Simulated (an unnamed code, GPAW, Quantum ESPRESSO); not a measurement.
# Angle-resolved view of bilayer GaSe, part 2 of 7

Aim: the bands that angle-resolved photoemission would see on bilayer GaSe, and the vacuum level.

From the literature, measured:
- Band energy, valence band maximum against Fermi level, 2 tetralayers: -1.8 eV (ARPES, 60 eV photons; MBE grown on bilayer graphene; 300 K; relative to Fermi level, so depends on doping and band alignment with the graphene substrate). “Tunable Quasiparticle Band Gap in Few Layer GaSe/graphene Van der Waals Heterostructures”, 2017, arxiv:1707.01288.

unnamed code, Quantum ESPRESSO 7.5 and GPAW 26.7.0; DFT, PBE, plane-wave PAW, default files, scalar-relativistic (the session's first sound run).

So far, gap on the k-mesh (eV): step 2 (the crystal that the slab is cut from) 1.21.

## Step 4: Layer-resolved bands, DOS and potential

The main run: bands along the zone's path, each state's share in the top and middle regions, the DOS and the planar potential.

Input file input.yaml:

```yaml
crystal:
  lattice:
    - [3.742, 0.0, 0.0]
    - [-1.871, 3.240667061, 0.0]
    - [0.0, 0.0, 27.7352]
  atoms:
    - { symbol: Se, position: [0.3333333333, 0.6666666667, 0.731311617] }
    - { symbol: Ga, position: [0.6666666667, 0.3333333333, 0.6882273357] }
    - { symbol: Ga, position: [0.6666666667, 0.3333333333, 0.600159644] }
    - { symbol: Se, position: [0.3333333333, 0.6666666667, 0.5571945899] }
    - { symbol: Se, position: [0.6666666667, 0.3333333333, 0.4428054101] }
    - { symbol: Ga, position: [0.3333333333, 0.6666666667, 0.399840356] }
    - { symbol: Ga, position: [0.3333333333, 0.6666666667, 0.3117726643] }
    - { symbol: Se, position: [0.6666666667, 0.3333333333, 0.268688383] }
kpoints:
  mp_grid: { grid: [12, 12, 1] }
scf:
  occupations: { method: fermi_dirac, width: 0.02 }
  n_extra_bands: 12
hamiltonian:
  xc: pbe
  pseudopotentials: { kind: paw }
output:
  forces: true
  write_potential: true
  volumetric_format: []
  efg: { contact_densities: true }
  dos:
    projected: true
    de: 0.05
    e_range: [-30, 12]
    method: { smearing: { sigma: 0.12, scheme: gaussian } }
  eigenstates:
    kpoints:
      - [0.33333333, 0.33333333, 0.0]
      - [0.31666667, 0.31666667, 0.0]
      - [0.3, 0.3, 0.0]
      - [0.28333333, 0.28333333, 0.0]
      - [0.26666667, 0.26666667, 0.0]
      - [0.25, 0.25, 0.0]
      # [... 40 more points ...]
      - [0.36666667, 0.26666667, 0.0]
      - [0.35, 0.3, 0.0]
    e_range: [-8.0, 6.0]
    unfold:
      supercell_matrix: [[1, 0, 0], [0, 1, 0], [0, 0, 1]]
      layers:
        axis: 3
        edges: [0.124467, 0.355806, 0.412881, 0.587119, 0.644193, 0.875533]
```

On the command line:

```bash
$ dft run input.yaml --threads 8 --pin off --max-ram 22528MiB --backend cpu --events-out ev --progress --plain --runs-dir out
```

Numbers of over 12 decimals in the logs are rounded to 6 here.

Log:

```text
[...]
Crystal: 8 atoms, lattice volume = 336.333 Å³
Basis set: ecut = 420 eV, 6597 PW (Γ), exchange–correlation on 54×54×384 points (8 copies of the dense FFT grid, shifted against one another)
Bands: 70, of which v1, the nominal top of the filled ones, is band 58 counted from 1 (57 counted from 0)
Symmetry: 12 space group operations
[...]
k-points: 19 of 144
[...]
SCF iter   1: F=—  HF=-37013.043105 eV  |F-HF|=—  |Δ(HF+E_count)|=         —  Δρ=1.40e-3  dr2=1.97e-2  ethr=1.77e-3  ⟨swp⟩=7.1  Hψ=5151  notcnv=0  defer=5
[...]
SCF iter   8: F=-37013.037216 eV  HF=-37013.037216 eV  |F-HF|=4.90e-8  |Δ(HF+E_count)|=   6.13e-7  Δρ=3.28e-6  dr2=5.07e-8  ethr=8.62e-11  ⟨swp⟩=14.2  Hψ=10778  notcnv=0
SCF 1 converged in 8 iterations: F = -37013.037216 eV  dr2 = 5.07e-8
[...]
SCF converged after 8 iterations
Free energy (F): -37013.037216 eV
[...]
Internal energy: -37013.037216 eV  (E = F + TS)
E sigma→0 (E₀):  -37013.037216 eV
Fermi energy:    2.568637 eV
[...]
--- Forces (eV/Å), atoms counted from 1 ---
  atom   1  Se     0.00000000    -0.00000000     0.08322108
  atom   2  Ga     0.00000000     0.00000000     0.07466662
  atom   3  Ga    -0.00000000     0.00000000    -0.00758933
  atom   4  Se     0.00000000    -0.00000000     0.01796617
  atom   5  Se    -0.00000000     0.00000000    -0.01796617
  atom   6  Ga    -0.00000000    -0.00000000     0.00758933
  atom   7  Ga    -0.00000000    -0.00000000    -0.07466662
  atom   8  Se     0.00000000     0.00000000    -0.08322108
  max |Σ_I F_I| component: 2.78e-17 eV/Å
[...]
atom   1  Se V_zz =    -8.705375   η = 0.0000   by run symmetry: allowed
            electrostatic potential = -4703.541445 V   contact ρ = 262885.243694 e/Å³
  atom   2  Ga V_zz =    -7.888075   η = 0.0000   by run symmetry: allowed
            electrostatic potential = -4124.043534 V   contact ρ = 187421.550856 e/Å³
  atom   3  Ga V_zz =    -7.881128   η = 0.0000   by run symmetry: allowed
            electrostatic potential = -4124.028578 V   contact ρ = 187421.671532 e/Å³
  atom   4  Se V_zz =    -8.424253   η = 0.0000   by run symmetry: allowed
            electrostatic potential = -4703.510053 V   contact ρ = 262885.837457 e/Å³
  atom   5  Se V_zz =    -8.424253   η = 0.0000   by run symmetry: allowed
            electrostatic potential = -4703.510053 V   contact ρ = 262885.837457 e/Å³
  atom   6  Ga V_zz =    -7.881128   η = 0.0000   by run symmetry: allowed
            electrostatic potential = -4124.028578 V   contact ρ = 187421.671532 e/Å³
  atom   7  Ga V_zz =    -7.888075   η = 0.0000   by run symmetry: allowed
            electrostatic potential = -4124.043534 V   contact ρ = 187421.550856 e/Å³
  atom   8  Se V_zz =    -8.705375   η = 0.0000   by run symmetry: allowed
            electrostatic potential = -4703.541445 V   contact ρ = 262885.243694 e/Å³
--- Band table (eV; the first three rows and the last of 19) ---
  k-point 0: bands = [... 54 lower, 1.0165, 1.0634, 1.0634, 1.6580, 3.3939, 3.9457, 4.5040, 4.5528, ... 8 higher]
  k-point 1: bands = [... 54 lower, 0.9055, 0.9601, 1.0913, 1.7077, 3.9078, 4.3185, 4.9365, 4.9992, ... 8 higher]
  k-point 2: bands = [... 54 lower, 0.6305, 0.6991, 1.1430, 1.6269, 4.5321, 4.6696, 4.7787, 4.9753, ... 8 higher]
  k-point 18: bands = [... 54 lower, -0.2767, -0.2767, 0.0641, 0.0641, 3.7411, 4.0569, 4.7325, 4.7325, ... 8 higher]
```

It took 20 s on 8 threads of Arm Neoverse N1, shared host; peak memory 1.6 GiB; 2.5 min of CPU time.

This step gave:

| Item | Value |
| --- | --- |
| free energy | -37013.0372 eV |
| Fermi energy | 2.569 eV |
| gap on the k-mesh | 1.686 eV |
| share of occupied states in no projected shell | 0.003 of the occupied states in the window |
| ionisation potential, upper face | 5.493 eV |
| upper vacuum level less the lowest empty level (Kohn–Sham affinity) | 3.807 eV |
| ionisation potential, lower face | 5.493 eV |

A(k,E), total over k along the path and E. Zero: valence-band maximum.

Values in eV⁻¹, 12 rows by 16 columns, each cell a mean:
```
2.6 1.6 1.1 1.6 2.6 3.4 4.8 4.3 4.2 4.1 4.4 3.9 3.4 4.6 3.0 2.6
0.7 1.6 2.5 3.4 3.7 2.9 0.5 1.4 1.7 0.4 0.3 1.0 1.8 1.1 0.6 0.7
2.7 3.1 2.4 1.3 1.2 2.0 2.6 2.2 2.4 3.5 2.9 1.9 1.6 2.9 3.5 2.7
0.8 0.2 0.1 0.1 0.1 0.3 1.1 0.7 0.1 0.2 0.9 1.9 2.3 1.0 0.2 0.8
0.1 0.1 0.1 0.1 0.2 0.3 0.3 0.3 0.2 0.1 0.1 0.1 0.1 0.1 0.1 0.1
0.1 0.1 0.8 1.8 2.0 3.2 6.5 4.6 2.4 1.9 1.1 0.2 0.1 0.1 0.1 0.1
2.3 2.7 1.8 1.4 3.9 5.3 2.9 4.6 4.5 3.8 3.7 3.6 2.9 2.4 2.4 2.2
3.3 2.0 3.4 4.6 3.1 0.9 0.2 0.3 2.6 2.3 2.8 4.0 4.7 5.0 3.3 3.4
2.0 4.2 3.7 2.0 1.2 1.1 1.1 1.1 1.1 1.8 1.7 1.8 1.9 2.1 3.4 2.0
2.1 0.8 0.3 1.6 1.5 0.9 0.9 0.9 1.1 1.8 0.9 0.3 0.2 0.2 0.7 2.1
1.4 1.7 1.8 0.5 0.1 0.1 0.1 0.1 0.1 0.2 1.5 1.3 0.3 0.3 0.8 1.3
2.1 1.9 1.9 1.8 1.8 1.8 1.8 1.8 1.8 1.8 1.8 1.9 2.0 2.1 2.1 2.1
```
Columns: k along the path (Å⁻¹) from 0 to 2.65; rows upwards: E (eV) from -6.84 to 5.09.

A(k,E), top over k along the path and E. Zero: valence-band maximum.

Values in eV⁻¹, 12 rows by 16 columns, each cell a mean:
```
0.67 0.43 0.32 0.45 0.67 0.88 1.25 1.13 1.10 1.10 1.13 0.97 0.82 1.16 0.75 0.68
0.18 0.39 0.61 0.85 0.94 0.72 0.12 0.35 0.43 0.11 0.08 0.27 0.47 0.27 0.16 0.17
0.68 0.76 0.59 0.31 0.31 0.50 0.61 0.55 0.59 0.87 0.76 0.52 0.45 0.74 0.86 0.69
0.17 0.05 0.03 0.02 0.02 0.08 0.30 0.18 0.03 0.05 0.21 0.45 0.53 0.23 0.06 0.17
0.02 0.02 0.02 0.02 0.04 0.07 0.08 0.08 0.05 0.03 0.03 0.03 0.03 0.02 0.02 0.02
0.03 0.03 0.20 0.44 0.48 0.84 1.77 1.23 0.61 0.47 0.28 0.05 0.03 0.03 0.03 0.03
0.57 0.65 0.42 0.36 0.98 1.33 0.58 1.10 1.12 0.96 0.97 0.93 0.78 0.63 0.61 0.56
0.84 0.59 0.94 1.21 0.86 0.23 0.04 0.06 0.68 0.64 0.69 0.99 1.15 1.27 0.83 0.86
0.52 1.04 0.86 0.44 0.23 0.27 0.28 0.27 0.24 0.38 0.43 0.44 0.47 0.49 0.85 0.52
0.48 0.16 0.07 0.41 0.38 0.24 0.22 0.23 0.28 0.46 0.20 0.07 0.04 0.04 0.15 0.48
0.35 0.43 0.46 0.13 0.04 0.03 0.02 0.03 0.03 0.05 0.38 0.34 0.08 0.09 0.19 0.33
0.51 0.47 0.45 0.45 0.45 0.44 0.45 0.45 0.44 0.45 0.45 0.48 0.52 0.53 0.53 0.51
```
Columns: k along the path (Å⁻¹) from 0 to 2.65; rows upwards: E (eV) from -6.84 to 5.09.

A(k,E), middle over k along the path and E. Zero: valence-band maximum.

Ten even steps from '0' (0.02 eV⁻¹) to '9' (4.22 eV⁻¹), each cell a mean:
```
110000011211111234332111123011
110000111012221100012333331111
000011001310000000000011100000
111123333121012221000000000011
011110000111221222321000012210
110000000001111000112322220011
000000000000100000000011100000
000000000000000000000000000000
000000000000000000000000000000
000000001111111110000000000000
000001211237974211210000000000
000110003567476553112100000000
333211244330003323454454433333
211113522200000221123455641122
111233112000000021110000034211
013541220000000002210011122210
333101002211111121111100001233
210000120000000001100000000012
000002100000000000020000000000
001220000000000000002100000000
221000000000000000000122222222
111111000000000000011100000111
```
Columns: k along the path (Å⁻¹) from 0 to 2.65; rows upwards: E (eV) from -6.84 to 5.09.

Peaks of A(k,E) at the labelled points: for each region the eleven nearest the zero at most, each over 6 % of that point's highest, and the highest may be left out; weight and spread sum the levels within three half widths or 0.3 eV, so near peaks share levels. Peaks of the spectral function, the first 40 of 92 rows:

```csv
point,weight on,E (eV),A (1/eV),weight near the peak,rms spread of levels (eV)
K,total,-4.24,5.424,2,0.065
K,total,-4.12,5.593,3,0.174
K,total,-3.82,5.682,3,0.172
K,total,-3.72,5.53,2,0.063
K,total,-2.52,8.263,2,0
K,total,-1.98,8.562,2,0
K,total,-1.64,8.436,2,0
K,total,2.04,4.279,1,0
K,total,2.34,4.33,1,0
K,total,3.02,8.075,2,0
K,total,4.36,8.163,2,0
K,top,-4.12,1.473,0.793,0.17
K,top,-3.82,1.776,0.856,0.165
K,top,-2.52,1.611,0.382,0
K,top,-1.98,2.776,0.665,0
K,top,-1.64,1.963,0.456,0
K,top,2.04,0.944,0.217,0
K,top,2.34,1.176,0.276,0
K,top,3.02,1.996,0.494,0
K,top,4.36,2.08,0.509,0
K,top,4.78,1.148,0.266,0
K,middle,-4.24,2.512,0.81,0.062
K,middle,-3.72,2.185,0.692,0.06
K,middle,-2.52,2.994,0.734,0
K,middle,-1.98,1.571,0.341,0
K,middle,-1.64,2.782,0.675,0
K,middle,2.04,0.918,0.217,0
K,middle,2.34,0.687,0.151,0
K,middle,3.02,2.253,0.561,0
K,middle,4.36,1.542,0.373,0
K,middle,4.78,1.208,0.286,0
Γ,total,-4.06,4.08,1,0
Γ,total,-3.5,4.094,1,0
Γ,total,-0.7,20.4,9,0.084
Γ,total,-0.06,4.448,1,0
Γ,total,1.68,4.15,1,0
Γ,total,2.24,4.266,1,0
Γ,total,2.82,7.443,2,0.024
Γ,total,4.56,14.87,4,0.024
Γ,total,5.04,5.877,2,0.058
```

The DOS has structure finer than the step of the table below, so its rows give means over 1 eV, whole bins alone (the curve runs from -16.6 to 5.39 eV). Peaks (eV: height): total -14.5: 87.9, 5.1: 10.6; Se 4p -5.9: 2.05, -3.6: 4.15, -2.0: 8.03, 3.0: 2.66; Ga 4p -3.6: 2.17, 2.5: 2.65, 4.4: 5.03, 5.1: 5.44; Se 4s -14.7: 2.23, -12.1: 6.59; Ga 4s -6.8: 3.14, -6.4: 2.53, -5.9: 1.44, 3.0: 2.60.

Table of DOS by E, zero at the valence-band maximum; means over each step; values in states/eV/cell:

```csv
E (eV),total,Se 4p,Ga 4p,Se 4s,Ga 4s,Ga 3d
-16,0,0,0,0,0,0
-15,18.9,0.0575,0.106,0.577,0.0334,18.1
-14,21.4,0.0500,0.0579,0.244,0.0781,20.9
-13,3.41,0.0559,0.541,2.13,0.350,0.328
-12,4.32,0.0280,0.634,3.07,0.128,0.454
-11,0,0,0,0,0,0
-10,0,0,0,0,0,0
-9,0,0,0,0,0,0
-8,0,0,0,0,0,0
-7,2.41,0.752,0.154,0.108,1.37,0.00984
-6,3.47,1.26,0.567,0.240,1.37,0.0103
-5,1.13,0.550,0.110,0.0983,0.357,0.00471
-4,3.15,1.83,0.780,0.147,0.361,0.0112
-3,4.79,3.20,1.32,0.0808,0.143,0.0209
-2,8.02,5.98,1.64,0.112,0.203,0.0378
-1,4.33,3.01,0.998,0.0441,0.201,0.0207
0,0.699,0.486,0.144,0.00824,0.0435,0.00272
1,0.00107,3.2e-4,1.3e-4,1.4e-4,4.3e-4,0
2,2.44,0.786,0.860,0.131,0.487,0.00662
3,5.39,1.86,1.44,0.208,1.58,0.00951
4,3.70,0.642,2.12,0.185,0.189,0.00512
```

Simulated valence spectra by photon energy, shown to 13 eV, since a deeper line would dwarf them at some energies; the 100 % can be that line's tail at the edge; this run's widths, added to any smearing of the DOS itself: Gaussian 0.15 eV, Lorentzian 0.05 eV plus 0.08 an eV of depth. Table of intensity by binding energy, zero at the valence-band maximum; values in % of the maximum within 13 eV:

```csv
binding energy (eV),21.2 eV,40.8 eV,600 eV,1486.7 eV,8047.8 eV
-1.0,0.933,1.42,1.28,1.62,0.914
-0.5,1.50,2.02,1.57,2.18,1.27
0.0,11.8,12.3,5.60,11.4,7.20
0.5,29.5,30.4,12.5,27.1,17.1
1.0,46.3,47.2,18.9,41.6,25.5
1.5,69.4,70.4,28.0,62.3,38.4
2.0,98.4,98.9,38.2,85.1,50.7
2.5,68.2,69.8,27.4,60.3,36.7
3.0,45.7,46.6,19.5,42.3,26.2
3.5,45.5,47.0,20.7,45.4,31.4
4.0,25.1,28.2,13.6,29.4,24.4
4.5,11.4,15.4,8.40,17.1,16.7
5.0,10.5,15.3,8.55,17.3,17.6
5.5,14.5,21.3,11.3,23.8,24.9
6.0,18.0,28.5,15.1,33.0,37.4
6.5,15.4,29.9,17.0,38.2,49.0
7.0,10.8,21.2,12.9,26.7,32.6
7.5,3.43,8.14,7.26,10.9,10.9
8.0,1.56,5.22,6.46,7.53,5.97
8.5,0.952,4.67,6.94,7.15,4.87
9.0,0.662,4.87,7.98,7.77,4.93
9.5,0.496,5.55,9.56,9.12,5.75
10.0,0.390,6.77,11.9,11.4,7.51
10.5,0.317,8.84,15.4,15.2,11.0
11.0,0.264,12.7,21.3,22.4,18.7
11.5,-,21.1,32.6,38.5,39.1
12.0,-,38.1,54.4,71.7,83.9
12.5,-,49.1,74.5,91.1,97.3
```

Maxima picked by a test of local sharpness, so broad peaks and shoulders can be missing; peaks within 0.45 eV of a curve's cut are left out. Valence peaks, by row:

```csv
photon energy (eV),binding energy (eV),height (% of the maximum within 13 eV),main shell,its share (%)
21.2,5.889,18.59,Se 4p,94.09
21.2,3.489,45.63,Se 4p,91.95
21.2,1.939,100,Se 4p,95.74
21.2,0.1391,14.07,Se 4p,95.23
40.8,14.49,232.6,Ga 3d,97.05
40.8,6.439,30.07,Se 4p,44.95
40.8,3.489,47.17,Se 4p,83.25
40.8,1.939,100,Se 4p,92.16
600,14.49,516.5,Ga 3d,99.07
600,6.439,17.06,Ga 4s,34.58
600,3.539,20.83,Se 4p,67.43
600,1.939,38.77,Se 4p,82.25
1487,14.49,374.8,Ga 3d,96.35
1487,6.439,38.39,Ga 4s,44.36
1487,3.539,45.81,Se 4p,71.51
1487,1.939,86.59,Se 4p,85.53
8048,14.44,48.45,Ga 3d,48.89
8048,12.34,100,Se 4s,93.01
8048,6.439,49.19,Ga 4s,62.08
8048,3.589,32.02,Se 4p,53.93
8048,1.939,51.62,Se 4p,76.65
```

From the valence-band maximum. Planar mean, electrostatic potential against z:

```csv
z (Å),"planar mean, electrostatic potential (eV)"
0,5.49
1,5.49
2,5.49
3,5.49
4,5.49
5,5.46
6,4.89
7,-1.69
8,-6.02
9,-2.98
10,2.30
11,-4.15
12,-4.64
13,0.243
14,4.62
15,-1.75
16,-6.10
17,-2.99
18,2.28
19,-4.12
20,-4.61
21,0.319
22,5.22
23,5.48
24,5.49
25,5.49
26,5.49
27,5.49
```

Shapes are the site's partial DOS without matrix elements, which overweights lines from ligand s bands. Table of intensity by emission energy less the core level's binding energy, zero at the valence-band maximum; read off at these points; 7 of 10 lines; values in % of the unpolarised maximum:

```csv
emission energy less the core level's binding energy (eV),Se K-beta valence,"Se K-beta valence, E along x","Se K-beta valence, E along y","Se K-beta valence, E along z",Se L3-N1,Ga K-beta valence,"Ga K-beta valence, E along x"
-16,2.06,2.08,2.08,2.04,14.4,6.90,7.08
-15,2.67,2.70,2.70,2.61,28.9,11.4,11.8
-14,3.20,3.28,3.28,3.02,49.2,18.2,18.7
-13,3.62,3.78,3.78,3.31,87.0,26.8,28.7
-12,4.09,4.30,4.30,3.66,89.6,26.5,30.0
-11,4.84,5.12,5.12,4.26,39.0,17.0,18.6
-10,6.30,6.77,6.77,5.35,17.6,11.8,11.7
-9,9.06,9.96,9.96,7.26,10.2,11.2,9.63
-8,14.5,16.4,16.4,10.7,7.94,14.7,10.7
-7,24.0,27.5,27.5,16.9,10.5,24.6,15.2
-6,33.4,37.7,37.7,24.8,11.9,34.7,21.3
-5,42.3,44.6,44.6,37.8,9.12,40.6,32.3
-4,61.0,59.4,59.4,64.4,9.04,65.6,61.9
-3,86.1,80.6,80.6,97.2,7.30,92.2,91.3
-2,99.9,90.9,90.9,118,6.85,99.7,94.9
-1,78.8,69.7,69.7,96.9,4.31,76.0,59.4
0,45.0,37.1,37.1,60.7,2.22,38.9,26.9
1,23.1,19.2,19.2,30.9,1.28,18.1,13.4
```

Window up to 5.4 eV. Shell moments, by row:

```csv
element,shell,occupied states an atom,centre of occupied part (eV),rms width of occupied part (eV),centre up to the window's top (eV),rms width up to the window's top (eV)
Se,4s,1.715,-11.75,2.866,-10.23,5.367
Se,4p,4.313,-2.876,2.013,-1.525,3.214
Ga,4s,1.158,-6.398,3.036,-2.947,5.228
Ga,4p,1.762,-4.737,4.171,0.02957,5.305
Ga,3d,9.989,-14.41,0.7091,-14.4,0.8563
```

Shapes are the site's partial DOS without matrix elements, which overweights lines from ligand s bands. Emission peaks, by row:

```csv
line,energy (eV),height (%)
Se K-beta valence,-2.039,100
"Se K-beta valence, E along x",-2.089,91.1
"Se K-beta valence, E along y",-2.089,91.1
"Se K-beta valence, E along z",-1.989,118
Se L3-N1,-12.44,100
Se L3-N1,-6.389,12.97
Ga K-beta valence,-12.49,28.62
Ga K-beta valence,-2.139,100
"Ga K-beta valence, E along x",-12.44,31.8
"Ga K-beta valence, E along x",-2.339,98.06
"Ga K-beta valence, E along y",-12.44,31.8
"Ga K-beta valence, E along y",-2.339,98.06
"Ga K-beta valence, E along z",-12.84,23.07
"Ga K-beta valence, E along z",-5.939,61.51
"Ga K-beta valence, E along z",-1.489,116.4
Ga L3-N1,-12.89,16.18
Ga L3-N1,-6.489,100
```

The spectra weight each projected shell by its atomic cross section (Dirac–Hartree–Slater) and angular factor, for linear light with the analyser at 0° from the polarisation. Broadening, on top of any smearing of the DOS itself: a Gaussian of 0.15 eV and a Lorentzian of 0.05 eV plus 0.08 times the binding energy (full widths), Fermi edge at 300 K. Each atom is damped by exp[−depth/(λ cos θ)], θ = 30° from the normal, λ from the universal curve. Curves are cut 10 eV under the photon energy, above any shell that the free atom's threshold puts out of reach, or at the lower edge of the window: 11.1 eV at 21.2 eV, 16.6 eV at 40.8 eV, 16.6 eV at 600 eV, 16.6 eV at 1486.7 eV and 16.6 eV at 8047.8 eV. Dipole terms alone, which is rough above 3 keV; no background, satellites or final-state effects.

How the area divides among the shells (%):

```csv
shell,21.2 eV,40.8 eV,600 eV,1486.7 eV,8047.8 eV
Se 4s,0.0,7.6,3.9,12.1,51.3
Se 4p,94.5,29.7,7.0,17.1,20.1
Ga 4s,0.1,4.0,1.4,4.4,17.3
Ga 4p,5.4,2.1,0.9,2.1,2.0
Ga 3d,0.0,56.6,86.7,64.3,9.3
```

Cross sections used, in Mb an electron:

```csv
shell,21.2 eV,40.8 eV,600 eV,1486.7 eV,8047.8 eV
Se 4s,-,0.075,0.0052,0.0011,3.3e-5
Se 4p,2.0,0.14,0.0041,6.9e-4,7.5e-6
Ga 4s,0.0091,0.067,0.0029,5.8e-4,1.6e-5
Ga 4p,0.35,0.035,0.0014,2.1e-4,1.9e-6
Ga 3d,-,0.40,0.027,0.0015,2.2e-6
```

(Continued in part 3 of 7.)

[Logs are printed without paths, hosts, clocks, repeated set-up lines and the standing remarks that a program may print on its own settings, such as how far it seeks lower states.]

[Hosts, paths, dates, database ids (printed as entryN), source tags and the programs' standing remarks are cut or masked in the printed files.]

[Maps of the electrostatic potential energy from the unnamed code leave out the sawtooth potential of an applied field or a dipole correction, so their vacuum need not be flat; work functions include it.]
